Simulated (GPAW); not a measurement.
# A GW chain in GPAW: Mg2Ge (Fm-3m)

How does a plane-wave GW calculation on Mg2Ge (Fm-3m) run from the first input to the gap?

Main program and level: GPAW 26.7.0; LDA and many-body steps on it, plane waves.

This is a report of a sequence of runs, with most program output left out.

The database entry behind the starting cell differs from later determinations by our own check (0.1 to 0.3 % short, probably kX units), so it need not match the best structure at ambient conditions.

## (1) The structure

Symmetry: Fm-3m, No. 225, cubic system. Conventional cell: a = 6.378 Å, b = 6.378 Å, c = 6.378 Å, α = 90.00°, β = 90.00°, γ = 90.00°. Mg has 4 Ge at 2.76 Å nearest. Nearest to Ge lie 8 Mg at 2.76 Å. Farther neighbours are not listed.

The cell and positions come from the Crystallography Open Database and are kept as given unless a step says otherwise.

## (2) Ground state

This step: GPAW 26.7.0; DFT, LDA, plane waves, PAW.

The ground-state density comes first.

run.py reads:

```python
import json
import numpy as np
from gpaw.mpi import world
from ase import Atoms
from gpaw import GPAW, PW, FermiDirac

atoms = Atoms(['Mg', 'Mg', 'Ge'],
    cell=[[0.0000000000, 3.1890000000, 3.1890000000],
      [3.1890000000, 0.0000000000, 3.1890000000],
      [3.1890000000, 3.1890000000, 0.0000000000]],
    scaled_positions=[[0.2500000000, 0.2500000000, 0.2500000000],
      [0.7500000000, 0.7500000000, 0.7500000000],
      [0.0000000000, 0.0000000000, 0.0000000000]],
    pbc=(True, True, True))
calc = GPAW(mode=PW(450),
    xc='LDA',
    kpts={'size': (6, 6, 6), 'gamma': True},
    occupations=FermiDirac(0.001),
    nbands=-7,
    convergence={'density': 1e-6, 'bands': -3},
    maxiter=100,
    txt='gs.txt')
atoms.calc = calc
res = {'energy': atoms.get_potential_energy()}
kpts = calc.get_ibz_k_points()
res['kpts'] = kpts
res['eigenvalues'] = [calc.get_eigenvalues(kpt=k) for k in range(len(kpts))]
res['n_electrons'] = calc.get_number_of_electrons()
calc.write('gs.gpw')

if world.rank == 0:
    with open('result.json', 'w') as f:
        json.dump(res, f, default=lambda x: x.tolist())
```

On the command line:

```sh
> mpirun -n 4 gpaw python run.py
```

Run time: 5.5 s. Hardware: 4 MPI ranks of Intel Xeon Platinum 8559C (Emerald Rapids), shared host; peak memory 0.68 GiB; 21 s of CPU time.

Numbers from this step:

- total energy: -9.822 eV
- gap: 0.1141 eV
- k of the valence top: 0, 0, 0
- k of the conduction bottom: 0.5, 0.5, 0
- least direct gap: 0.9275 eV

The gap is indirect, with the least direct gap 0.81 eV higher.

## (3) Empty states on the mesh, 4×4×4 mesh, 775 bands

The sums over transitions need many empty states on a uniform mesh; this step solves for them.

run.py reads:

```python
import json
import numpy as np
from gpaw.mpi import world
from gpaw import GPAW

calc = GPAW('gs.gpw').fixed_density(kpts={'size': (4, 4, 4), 'gamma': True},
    parallel={'domain': 1, 'band': 1},
    txt='nscf.txt')
calc.diagonalize_full_hamiltonian(nbands=775)
calc.write('full.gpw', mode='all')
res = {}
kpts = calc.get_ibz_k_points()
res['kpts'] = kpts
res['eigenvalues'] = [calc.get_eigenvalues(kpt=k) for k in range(len(kpts))]
res['n_electrons'] = calc.get_number_of_electrons()

if world.rank == 0:
    with open('result.json', 'w') as f:
        json.dump(res, f, default=lambda x: x.tolist())
```

On the command line:

```sh
> mpirun -n 4 gpaw python run.py
```

Elapsed: 9.7 s, on 4 MPI ranks; peak memory 1.4 GiB.

This step gave:

- gap: 0.1141 eV
- k of the valence top: 0, 0, 0
- k of the conduction bottom: 0.5, 0.5, 0
- least direct gap: 0.9275 eV
- k points computed: 8
- lowest point of the top converged band, above the valence top: 287.0921 eV

On this mesh the gap is 0.114 eV.

## (4) Screening and self-energy, 4×4×4 mesh, 355 bands, screening to 180 eV

Now the one-shot GW correction: screening in the RPA, then the self-energy of the levels asked for.

This step: G0W0 on LDA, plane waves, PAW.

run.py reads:

```python
import json
import numpy as np
from gpaw.mpi import world
from gpaw.response.g0w0 import G0W0

gw = G0W0('full.gpw',
    filename='gw',
    kpts=[0, 5],
    bands=(10, 14),
    ecut=180,
    nbands=355,
    integrate_gamma='WS',
    ppa=True)
gw.calculate()
res = {mode: {k: v for k, v in r.items() if k != 'sigma_eskwn'}
       for mode, r in gw.all_results.items()}

if world.rank == 0:
    with open('result.json', 'w') as f:
        json.dump(res, f, default=lambda x: x.tolist())
```

On the command line:

```sh
> mpirun -n 4 gpaw python run.py
```

Run time: 4.2 min. Hardware: 4 MPI ranks; peak memory 1.6 GiB; 17 min of CPU time.

This step gave:

* G0W0 gap on the points computed: 0.4358 eV
* least direct G0W0 gap on the computed points: 1.731 eV
* Z at the valence top: 0.7705
* Z at the conduction bottom: 0.7834
* starting gap on the mesh: 0.1141 eV
* k of the valence top: 0, 0, 0
* k of the conduction bottom: 0.5, 0.5, 0

The gap on the mesh goes from 0.11 eV to 0.44 eV, a correction of +0.32 eV.

Limits: finite bands, cutoff and mesh; no spin-orbit coupling; coarse k mesh. v1 is the top filled band, c1 the lowest empty one. Levels before and after the correction, in eV, zero at the valence-band top of each column:

```csv
,conduction bottom,valence top
Kohn-Sham,0.11,0.00
G0W0,0.44,0.00
```

```
                       level  energy (eV)
Kohn-Sham            Γ v2-v1        0.000
Kohn-Sham               Γ c1        0.927
Kohn-Sham               Γ c2        2.781
Kohn-Sham  (0.5 0.5 0) v2-v1       -2.015
Kohn-Sham     (0.5 0.5 0) c1        0.114
Kohn-Sham     (0.5 0.5 0) c2        0.456
     G0W0            Γ v2-v1        0.000
     G0W0               Γ c1        1.731
     G0W0               Γ c2        3.220
     G0W0  (0.5 0.5 0) v2-v1       -2.121
     G0W0     (0.5 0.5 0) c1        0.436
     G0W0     (0.5 0.5 0) c2        0.918
```

## (5) Where the time went

Times are wall times on 4 MPI ranks of Intel Xeon Platinum 8559C (Emerald Rapids), shared host, good to a factor of about two.

```
                     step     time  share  memory (GiB)
             ground state    5.5 s    2 %          0.68
 empty states on the mesh    9.7 s    4 %           1.4
screening and self-energy  4.2 min   94 %           1.6
```

## (6) Summary of results

```
LDA gap              : 0.11 eV, indirect
G0W0 gap on the mesh : 0.44 eV
GW settings          : 4×4×4 mesh, 355 bands, screening to 180 eV, Godby-Needs plasmon pole
known limits         : not at the basis limit; no spin-orbit coupling; coarse k mesh
```

G0W0 moves the gap on the mesh from 0.11 eV to 0.44 eV (+0.32 eV), with Z of 0.77 and 0.78 at the edges. Only 2 of the mesh's irreducible points were corrected, so a valley elsewhere could overtake. The dearest step here is «screening and self-energy». Bands and cutoff are finite, so the gap is not at the basis limit. The miss can reach some tenths of an eV and take either sign; the mesh is an error of its own. These stock PAW sets were not made for GW; the filled d or f shell of Ge lies in the frozen core, which bears on start and correction. In the G0W0 run levels were corrected at 2 k points alone, so a gap called «on the mesh» is the least over those, and an edge elsewhere would be missed. The 4×4×4 mesh is coarse for this cell, which bears on the long-range parts of exchange and screening. The many-body steps are scalar-relativistic: spin-orbit coupling is not in them.

[Paths, hosts, dates, memory and timing lines, banners, echoed tables and standing remarks are left out of the program output.]

[Logs are printed without paths, hosts, clocks, repeated set-up lines and the standing remarks that a program may print on its own settings, such as how far it seeks lower states.]

[Runs of the session that timed out or met a known fault of the program may be left out.]

[Hosts, paths, dates, database ids (printed as entryN), source tags and the programs' standing remarks are cut or masked in the printed files.]
